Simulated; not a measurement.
# Tc of Al (Fm-3m) from its phonons, part 2 of 2

Each step names its level of theory.

So far, coupling constant λ: step 2 (coupling and resistivity: PseudoDojo files, PBE PseudoDojo norm-conserving) 0.426; step 3 (coupling and resistivity: finite displacements, PBE) 0.434. Also log mean phonon energy ħω_log (meV): step 2 24.7; step 3 24.5.

## Step 4: Electron–phonon run: r2SCAN at its own relaxed cell

The functional sets the lattice constant, the bands and the force constants.

This step: DFT r2SCAN, scalar-relativistic, plane waves, PAW; PAW set soft_1.

Input file input.yaml:

```yaml
crystal:
  lattice:
    - [0.0, 1.9972363048, 1.9972363048]
    - [1.9972363048, 0.0, 1.9972363048]
    - [1.9972363048, 1.9972363048, 0.0]
  atoms:
    - { symbol: Al, position: [0.0, 0.0, 0.0] }
kpoints:
  mp_grid: { grid: [12, 12, 12] }
hamiltonian:
  xc: r2scan
  pseudopotentials: { kind: paw, paw: { folder: soft_1 } }
scf:
  occupations: { method: methfessel_paxton, width: 0.2 }
output:
  eigenvalues: true
phonons:
  method: dfpt
  qmesh: [4, 4, 4]
  temperatures: { t_max: 1000, t_step: 50 }
  qpath:
    path:
      - [[0.0, 0.0, 0.0], [0.5, 0.0, 0.5], [0.625, 0.25, 0.625]]
      - [[0.375, 0.375, 0.75], [0.0, 0.0, 0.0], [0.5, 0.5, 0.5], [0.5, 0.25, 0.75], [0.5, 0.0, 0.5]]
    npoints: 6
  electrical_resistivity:
    mesh: [20, 20, 20]
    temperatures: [20.0, 50.0, 80.0, 100.0, 150.0, 200.0, 273.0, 300.0, 400.0, 500.0, 600.0, 800.0]
  superconductivity: { mesh: [20, 20, 20], eliashberg_equations: false }
```

Launch:

```console
$ dft run input.yaml --threads 16 --pin off --max-ram 92160MiB --backend cuda --events-out ev --progress --plain --runs-dir out --max-vram 78GiB
```

Numbers of over 12 decimals in the logs are rounded to 6 here.

Log:

```text
[...]
Crystal: 1 atoms, lattice volume = 15.934 Å³
Basis set: ecut = 500 eV, 411 PW (Γ), exchange–correlation on 120×120×120 points (125 copies of the dense FFT grid, shifted against one another)
Bands: 6, of which v1, the nominal top of the filled ones, is band 2 counted from 1 (1 counted from 0)
Symmetry: 48 space group operations
k-points: 163 of 1728 (irreducible under 8 space group operations, time reversal used)
[...]
SCF iter   1: F=—  HF=-540.401677 eV  |F-HF|=—  |Δ(HF+E_count)|=         —  Δρ=2.57e-2  dr2=1.10e-1  dr2_τ=4.31e-3  ethr=3.10e-3  ⟨swp⟩=3.9  Hψ=8211  notcnv=0
[...]
SCF iter   2: F=—  HF=-540.412476 eV  |F-HF|=—  |Δ(HF+E_count)|=   1.08e-2  S|Δr|=    0.00e0  Δρ=1.35e-2  dr2=3.01e-2  dr2_τ=1.19e-4  ethr=3.10e-3  ⟨swp⟩=1.9  Hψ=2578  notcnv=0
[...]
SCF iter   7: F=-540.417657 eV  HF=-540.417657 eV  |F-HF|=2.73e-12  |Δ(HF+E_count)|=  2.81e-10  S|Δr|=    0.00e0  Δρ=1.40e-7  dr2=2.73e-12  dr2_τ=2.48e-14  ethr=1.00e-12  ⟨swp⟩=3.5  Hψ=5010  notcnv=0
SCF 1 converged in 7 iterations: F = -540.417657 eV  dr2 = 2.73e-12
[...]
DFPT response loops at Γ: preconditioner auto → Kerker (q_TF=auto, 2.065 Å⁻¹) (partly filled bands, converged f_vac=0.000); β = 1.00, the filter's whole step (`scf.mixing.beta` (0.50) is not read by the response loops under this deck's `scf.mixing.preconditioner`; to damp them name `kerker` or `kerker_dos`, under which they read `scf.mixing.beta`, and type it under 1.00, their step now; both keys bind the ground state too); Broyden in place of MSR1
[...]
NSCF: frozen V_eff on 72 k-points, pencils in batches of 32, up to order 24
[...]
NSCF: frozen V_eff on 1872 k-points
[...]
k-points: 72 of 1728
[...]
SCF iter   1: F=—  HF=-540.401676 eV  |F-HF|=—  |Δ(HF+E_count)|=         —  Δρ=2.57e-2  dr2=1.10e-1  dr2_τ=4.31e-3  ethr=3.10e-3  ⟨swp⟩=3.7  Hψ=3621  notcnv=0
SCF iter   2: F=—  HF=-540.412479 eV  |F-HF|=—  |Δ(HF+E_count)|=   1.08e-2  S|Δr|=    0.00e0  Δρ=1.35e-2  dr2=3.01e-2  dr2_τ=1.19e-4  ethr=3.10e-3  ⟨swp⟩=1.8  Hψ=1127  notcnv=0
[...]
SCF 2 converged in 7 iterations: F = -540.417657 eV  dr2 = 2.64e-12
[...]
SCF converged after 7 iterations
[...]
vibrations of 64 cells: unjudged by the run; compare a larger repeat
[...]
--- Superconductivity: potentials and phonons of a 4×4×4 supercell ---
[...]
mesh         λ    ħω_log (meV)  μ* declared at (meV)
       20×20×20    0.3579          27.751               31.063
       10×10×10    0.3905          28.257               31.173
          5×5×5    0.4110          29.632               31.700
  λ by the species' shares of the modes' patterns: Al 0.3579
[...]
0.08      1.178         1.194             -             -             -             -              -
      0.10      0.671         0.679             -             -             -             -              -
      0.12      0.335         0.339             -             -             -             -              -
      0.13      0.223         0.225             -             -             -             -              -
      0.14      0.140         0.141             -             -             -             -              -
      0.16      0.045         0.045             -             -             -             -              -
      0.20      0.001         0.001             -             -             -             -              -
[...]
vibrations of 64 cells: unjudged by the run; compare a larger repeat
[...]
```

Elapsed: 61 s, on 1 × NVIDIA GB200 with 16 threads of Arm Neoverse V2, shared host; peak memory 1.8 GiB; 9.6 min of CPU time.

Numbers from this step:

| Item | Value |
| --- | --- |
| volume per atom | 15.93 Å³/atom |
| zero-point energy | 0.04258 eV/cell |
| highest frequency, solved or plainly interpolated | 358.1 cm⁻¹ |
| Debye temperature (second moment) | 441 K |
| resistivity at 300 K | 2.023 μΩ cm |
| coupling constant λ | 0.3579 |
| density of states at the Fermi level | 0.1727 states/eV a spin and cell |
| log mean phonon energy ħω_log | 27.75 meV |
| transport coupling constant λ_tr | 0.2872, 0.2872, 0.2872 (xx, yy, zz) |
| Drude plasma energy | 12.44, 12.44, 12.44 eV (xx, yy, zz) |
| resistivity times mean free path | 5.394, 5.394, 5.394 × 10⁻¹⁶ Ω m² (xx, yy, zz) |
| second-moment phonon energy ħω₂ | 31.06 meV |
| coupling λ by branch | 0.0753, 0.1, 0.182 (branches by rank of frequency) |

Transition temperatures:

| μ* | McMillan Tc (K) | Allen–Dynes Tc (K) |
| --- | --- | --- |
| 0.08 | 1.18 | 1.19 |
| 0.1 | 0.671 | 0.679 |
| 0.12 | 0.335 | 0.339 |
| 0.13 | 0.223 | 0.225 |
| 0.14 | 0.14 | 0.141 |
| 0.16 | 0.0449 | 0.0453 |
| 0.2 | 0.00106 | 0.00107 |

The Eliashberg function α²F by phonon energy; read off at these points:

| phonon energy (meV) | α²F | α²F tr |
| --- | --- | --- |
| 2.0 | 1.0e-4 | 0 |
| 4.0 | 0.00206 | 8.0e-4 |
| 6.0 | 0.00436 | 0.00251 |
| 8.0 | 0.00847 | 0.00516 |
| 10.0 | 0.0130 | 0.00867 |
| 12.0 | 0.0178 | 0.0132 |
| 14.0 | 0.0237 | 0.0186 |
| 16.0 | 0.0311 | 0.0265 |
| 18.0 | 0.0437 | 0.0398 |
| 20.0 | 0.0840 | 0.0965 |
| 22.0 | 0.119 | 0.142 |
| 24.0 | 0.145 | 0.165 |
| 26.0 | 0.172 | 0.178 |
| 27.5 | 0.211 | 0.201 |
| 28.0 | 0.181 | 0.160 |
| 30.0 | 0.149 | 0.112 |
| 32.0 | 0.179 | 0.126 |
| 34.0 | 0.207 | 0.141 |
| 35.1 | 0.218 | 0.143 |
| 36.0 | 0.162 | 0.0989 |
| 38.0 | 0.458 | 0.289 |
| 39.5 | 0.670 | 0.427 |
| 40.0 | 0.505 | 0.315 |
| 42.0 | 0.137 | 0.0921 |

Twice the integral of α²F/ω over this curve gives λ = 0.36, half of it from below 31.1 meV. The Eliashberg function α²F (α²F) has its highest peak at 39.5 meV.

## Step 5: What came out

* meshes: q 4×4×4, k 12×12×12, scattering 20×20×20
* coupling constant λ: 0.358
* log mean phonon energy ħω_log: 27.8 meV
* Allen–Dynes Tc at μ* = 0.1: 0.679 K
* Allen–Dynes Tc at μ* = 0.13: 0.225 K

In words: In the last run (r2SCAN, q 4×4×4, k 12×12×12, scattering 20×20×20), with λ = 0.36 and ħω_log = 27.8 meV, Tc at μ* = 0.13 is 0.22 K by McMillan's formula and 0.23 K by Allen and Dynes's. Measured: transition temperature: 1.2 K (bulk Tc; bulk Al, determined independently; quoted in “Electronic transport properties of topological insulator films and low dimensional superconductors”, 2013, arxiv:1310.7405). At μ* = 0.13 the calculation gives 0.23 K, far below it; λ may be underestimated on these meshes, μ* may be smaller, or the pairing may not be by phonons alone. Raising μ* from 0.10 to 0.16 lowers the Allen–Dynes value from 0.68 to 0.045 K. By the run's own test λ is not converged in the fine mesh: it moves by 9 % between the two finest. The run's transport test calls it not converged in the mesh; ρ(300 K) moves by 7 % in the component that moves most. Over the runs, λ takes the values 0.426, 0.434 and 0.358, in the order shown. μ* is a typed number, phonons are harmonic, and spin fluctuations are left out; at μ* = 0.13 McMillan's formula turns 1 % in λ into about 9.9 % in Tc.

[Logs are printed without paths, hosts, clocks, repeated set-up lines and the standing remarks that a program may print on its own settings, such as how far it seeks lower states.]

[Hosts, paths, dates, database ids (printed as entryN), source tags and the programs' standing remarks are cut or masked in the printed files.]
